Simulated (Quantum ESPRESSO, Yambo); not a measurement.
Related calculations, starting from LiCl (Fm-3m).

```xyz
2
Lattice="0.0000 2.5715 2.5715 2.5715 0.0000 2.5715 2.5715 2.5715 0.0000" Properties=species:S:1:pos:R:3 pbc="T T T"
Li    0.0000    0.0000    0.0000
Cl    2.5715    2.5715    2.5715
```

The cell and positions come from the Crystallography Open Database and are kept as given unless a step says otherwise.

Binding of the lowest exciton below the direct gap on several meshes. The term is the screened Coulomb energy of one cell of the mesh. Program: Yambo 5.3.0.

```
     run  mesh cell's Coulomb term (eV)  binding (eV)
12×12×12                         0.3867         0.834
10×10×10                         0.4641         0.828
   6×6×6                         0.7721         0.920
```

Fit the values against the mesh cell's Coulomb term by a straight line and predict the withheld run, 8×8×8 (mesh cell's Coulomb term = 0.5801). How good is the prediction?

Least squares: the means are x = 0.541 and y = 0.861 eV; Σ(x − x̄)(y − ȳ) = 0.02036 and Σ(x − x̄)² = 0.08311, so the slope is 0.245.

binding: 0.728 +0.2450 x eV, with an r.m.s. residual of 0.010 eV. It predicts 0.870 eV; the run gave 0.842 eV, a miss of −0.028 eV, 30 % of the range of the series. The form is too simple for this series.

With all rows in place the slope between neighbours lies between -0.07215 and +0.4058, so the series is no line and its intercept is not to be trusted.

Limits: not at the basis limit.

Measured cost of this study's runs, whether or not they are used above (PBE, LiCl, 2 atoms, cutoff 66 Ry), all on 8 MPI ranks of Arm Neoverse V2, shared host:

| program | run | k-mesh | bands | wall time |
| --- | --- | --- | --- | --- |
| Quantum ESPRESSO's pw.x | SCF | 8×8×8 | – | 1.9 s |
| Quantum ESPRESSO's pw.x | states at fixed density | 8×8×8 | 13 | 1.4 s |
| Quantum ESPRESSO's pw.x | states at fixed density | 10×10×10 | 13 | 1.7 s |
| Quantum ESPRESSO's pw.x | states at fixed density | 12×12×12 | 13 | 2.3 s |

Each time is that of one step. Some steps read the files of earlier runs, which need not all be listed here.

[Paths, hosts, dates, memory and timing lines, banners, echoed tables and standing remarks are left out of the program output.]

[Logs are printed without paths, hosts, clocks, repeated set-up lines and the standing remarks that a program may print on its own settings, such as how far it seeks lower states.]

[Runs of the session that timed out or met a known fault of the program may be left out.]

[Hosts, paths, dates, database ids (printed as entryN), source tags and the programs' standing remarks are cut or masked in the printed files.]

[This study's Quantum ESPRESSO runs used version 7.5.]
